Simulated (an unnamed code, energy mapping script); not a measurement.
# EuO in the rock-salt structure: energy mapping under PBEsol+U (3.96 eV), part 2 of 2

Aim: the exchange couplings of EuO in the rock-salt structure from the energies of a few collinear orders, and the ordering temperature that they give.

PBEsol with U = 3.96 eV on Eu f, ortho-atomic projectors; plane waves, U on orthogonalised atomic orbitals unless named otherwise, collinear spin, no spin–orbit coupling.

So far. Step 8 (Uncompensated ++− start in cell C (6 atoms)): The run ends ferrimagnetic, 28.89 meV a magnetic atom above the parallel order of its cell (energies taken at zero occupation width, not the printed F). Step 9 (Parallel start in cell D (6 atoms)): The run ends ferromagnetic. For each magnetic atom its energy differs from the parallel run of the first cell by -0.11 meV, an error that one common reference would have brought in.

### Step 10. Order 8: uncompensated ++−, cell D of 6 atoms

This order reverses 4 of the 12 neighbours at 3.60 Å, 4 of the 6 neighbours at 5.08 Å and 12 of the 24 neighbours at 6.23 Å, counted for an average magnetic atom.

The input, input.yaml:

```yaml
crystal:
  lattice:
    - [0.0, 2.54273306, 2.54273306]
    - [-2.54273306, 0.0, -2.54273306]
    - [-5.08546612, -5.08546612, 5.08546612]
  atoms:
    - { symbol: Eu, position: [0.0, 0.0, 0.0], spin: 7.0 }
    - { symbol: Eu, position: [0.333333333, 0.666666667, 0.666666667], spin: 7.0 }
    - { symbol: Eu, position: [0.666666667, 0.333333333, 0.333333333], spin: -7.0 }
    - { symbol: O, position: [0.666666667, 0.333333333, 0.833333333] }
    - { symbol: O, position: [0.0, 0.0, 0.5] }
    - { symbol: O, position: [0.333333333, 0.666666667, 0.166666667] }
magnetization:
  spin_polarized: true
kpoints:
  mp_grid: { grid: [13, 13, 5] }
hamiltonian:
  xc: pbesol
  hubbard:
    sites:
      - { species: Eu, l: f, u_eff: 3.96 }
      - { site: 0, l: f, u_eff: 3.96, starting_ns: [{ spin: up, occupation_matrix: eu1_major }, { spin: down, occupation_matrix: eu1_minor }] }
      - { site: 1, l: f, u_eff: 3.96, starting_ns: [{ spin: up, occupation_matrix: eu1_major }, { spin: down, occupation_matrix: eu1_minor }] }
      - { site: 2, l: f, u_eff: 3.96, starting_ns: [{ spin: up, occupation_matrix: eu1_minor }, { spin: down, occupation_matrix: eu1_major }] }
    projectors: ortho-atomic
    occupation_matrices:
      eu1_major:
        matrix:
          - [0.976, 0.0, 0.0, 0.0, 0.0, 0.0, 0.0]
          - [0.0, 0.984, 0.0, 0.0, 0.0, 0.006, 0.0]
          - [0.0, 0.0, 0.984, 0.0, 0.0, 0.0, -0.006]
          - [0.0, 0.0, 0.0, 0.988, 0.0, 0.0, 0.0]
          - [0.0, 0.0, 0.0, 0.0, 0.977, 0.0, 0.0]
          - [0.0, 0.006, 0.0, 0.0, 0.0, 0.981, 0.0]
          - [0.0, 0.0, -0.006, 0.0, 0.0, 0.0, 0.981]
      eu1_minor:
        matrix:
          - [0.006, 0.0, 0.0, 0.0, 0.0, 0.0, 0.0]
          - [0.0, 0.004, 0.0, 0.0, 0.0, -0.002, 0.0]
          - [0.0, 0.0, 0.004, 0.0, 0.0, 0.0, 0.002]
          - [0.0, 0.0, 0.0, 0.002, 0.0, 0.0, 0.0]
          - [0.0, 0.0, 0.0, 0.0, 0.001, 0.0, 0.0]
          - [0.0, -0.002, 0.0, 0.0, 0.0, 0.005, 0.0]
          - [0.0, 0.0, 0.002, 0.0, 0.0, 0.0, 0.005]
scf:
  occupations: { method: fermi_dirac, width: 0.05 }
output:
  eigenvalues: true
```

The run is started by

```sh
> dft run input.yaml --threads 4 --pin off --max-ram 8192MiB --backend cpu --events-out ev --progress --plain --runs-dir out
```

The job ended after 56 s (4 threads of Arm Neoverse V2, shared host; peak memory 2.1 GiB).

The run ends ferrimagnetic, 28.63 meV a magnetic atom above the parallel order of its cell (energies taken at zero occupation width, not the printed F).

### Step 11. The fit

Each energy difference is a sum of couplings weighted by the pairs that the order reverses. A few near shells are fitted to the differences by least squares. Energies are those extrapolated to zero occupation width, not the free energies F.

Energies from the parallel order of the same cell:

| order | atoms | energy (meV a magnetic atom) | moments (μB) | moments kept as typed | opposed neighbours at 3.60, 5.08, 6.23 Å |
| --- | --- | --- | --- | --- | --- |
| parallel in cell A | 4 | 0.00 | 6.70 | yes | 0, 0, 0 |
| compensated +− in cell A | 4 | 39.19 | 6.67 | yes | 8, 0, 16 |
| parallel in cell B | 4 | 0.00 | 6.70 | yes | 0, 0, 0 |
| compensated +− in cell B | 4 | 40.98 | 6.68 | yes | 6, 6, 12 |
| parallel in cell C | 6 | 0.00 | 6.70 | yes | 0, 0, 0 |
| uncompensated ++− in cell C | 6 | 28.89 | 6.67 to 6.69 | yes | 5.33, 1.33, 16 |
| parallel in cell D | 6 | 0.00 | 6.70 | yes | 0, 0, 0 |
| uncompensated ++− in cell D | 6 | 28.63 | 6.68 to 6.69 | yes | 4, 4, 12 |

The Heisenberg fit (each pair counts twice, positive J is ferromagnetic):

| pair | distance (Å) | neighbours | J (meV) |
| --- | --- | --- | --- |
| Eu–Eu | 3.60 | 12 | 2.31 |
| Eu–Eu | 5.08 | 6 | 1.00 |
| Eu–Eu | 6.23 | 24 | 0.0638 |

These orders cannot tell some unfitted shells from fitted ones: the value at 3.60 Å holds J(3.60) − 2 J(7.19) and the value at 6.23 Å holds J(6.23) + J(7.19); other unfitted shells add to the values wholly or in part.

Adding the shell at 8.04 Å gives 2.2, 0.97, 0.066 and 0.049 meV and a mean-field temperature of 272 K, an exact solve that tests nothing.

In mean field these couplings order at 273 K, at q = 0 (the pattern repeats with the chemical cell).

### Step 12. Finite temperature

Mean field ignores fluctuations and overstates the ordering temperature, so the model is also sampled. The heat capacity peaks where order sets in.

Classical unit spins with these couplings on 8×8×8 copies of a cell that holds the lowest order (512 spins), heat-bath sweeps, cooled from random directions, 1009 sweeps to settle and 3027 measured at each temperature, averaged over 4 runs.

| T (K) | order along the lowest pattern | net moment | heat capacity (k_B a spin) |
| --- | --- | --- | --- |
| 32.7 | 0.95 | 0.95 | 1.04 |
| 56.0 | 0.92 | 0.92 | 1.09 |
| 90.8 | 0.85 | 0.85 | 1.16 |
| 114 | 0.81 | 0.81 | 1.28 |
| 137 | 0.76 | 0.76 | 1.30 |
| 172 | 0.65 | 0.65 | 1.74 |
| 195 | 0.56 | 0.56 | 1.99 |
| 219 | 0.43 | 0.43 | 2.17 |
| 242 | 0.23 | 0.23 | 1.25 |
| 277 | 0.12 | 0.12 | 0.37 |
| 300 | 0.10 | 0.10 | 0.24 |

The smoothed heat capacity peaks at 215 K.

### Step 13. Comparison

The first set of orders, under PBEsol+U (1.98 eV), took 26 min of CPU time summed over its finished orders (seed run apart), these 24 min.

| quantity | this set | first set |
| --- | --- | --- |
| J at 3.60 Å, meV | 2.31 | 2.88 |
| J at 5.08 Å, meV | 1.00 | 1.41 |
| J at 6.23 Å, meV | 0.0638 | -0.0471 |
| ordering temperature, mean field, K | 273 | 324 |
| heat-capacity peak, Monte Carlo, K | 215 | 253 |

The coupling that led in the first set goes from 2.88 to 2.31 meV.

### Step 14. Summary of results

- lowest order tried: parallel
- largest fitted value (a combination of shells), Eu–Eu at 3.60 Å: 2.31 meV
- ordering temperature, mean field: 273 K
- heat-capacity peak, Monte Carlo: 215 K

In words: Of the orders tried, EuO in the rock-salt structure prefers parallel moments under PBEsol+U (3.96 eV), and the heat capacity of the fitted model peaks near 215 K (Monte Carlo, classical spins). The coupling at 3.60 Å is 0.80 times that of the first set, at 0.93 times the CPU time. The largest fitted value is 2.3 meV, at 3.60 Å. It is a combination of shells that these orders cannot split, so neither its size nor its sign can be laid on that pair alone. The orders also reverse pairs at 7.19 Å, which are not fitted, so the fitted values hold their part too. With 4 differences for 3 couplings the fit misses by 0.60 meV at most, a small part of the spread. In the fitted orders moments change by up to 0.39 % against the parallel run of the same cell, so their size stays put. Monte Carlo puts the peak at 0.79 of the mean-field temperature, since mean field leaves out fluctuations. In tests on simple cubic and body-centred models such peaks lay 5 to 6 % under the bulk value. The parallel order holds 7 μB a magnetic atom, spin 3.5; the common factor (S+1)/S would raise the classical 215 K to 277 K, a correction that often overshoots. The classical value and the one scaled by (S+1)/S differ by a factor of 1.3, so closeness of either to the measured temperature is partly a matter of convention. The cell was built from a prototype and relaxed; a distortion that needs a larger cell, or another structure that the compound may prefer, is not captured.

Comparison with the measured values:

| quantity | measured | PBEsol+U | PBEsol+U (3.96 eV), Monte Carlo | PBEsol+U (3.96 eV), Monte Carlo × (S+1)/S |
| --- | --- | --- | --- | --- |
| lattice constant a (Å) | 5.144 | 5.085 (-1.1 %) | - | - |
| ordering temperature (spin model) (K) | 69 | - | 215 (+211.7 %) | 277 (+300.8 %) |

Measured values from arxiv:0903.1632 (2009) and arxiv:1611.07465 (2016).

Verdict: The lattice constant a is off by -1.1 %. The ordering temperature is off by +211.7 % at PBEsol+U (3.96 eV), Monte Carlo: a clear miss. The grades are ours: good and fair within 0.7 and 1.5 % for the lattice constant a. For lattice constants the calculation has a static lattice, without zero-point motion or thermal expansion (measured at up to 300 K).

[Logs and program files are shortened in this print: banners, set-up blocks, solver, clock and traceback lines can be left out without a mark of their own.]

[Logs are printed without paths, hosts, clocks, repeated set-up lines and the standing remarks that a program may print on its own settings, such as how far it seeks lower states.]

[Hosts, paths, dates, database ids (printed as entryN), source tags and the programs' standing remarks are cut or masked in the printed files.]

[Where a cell is said to come from a database of computed structures, the database is the Materials Project.]
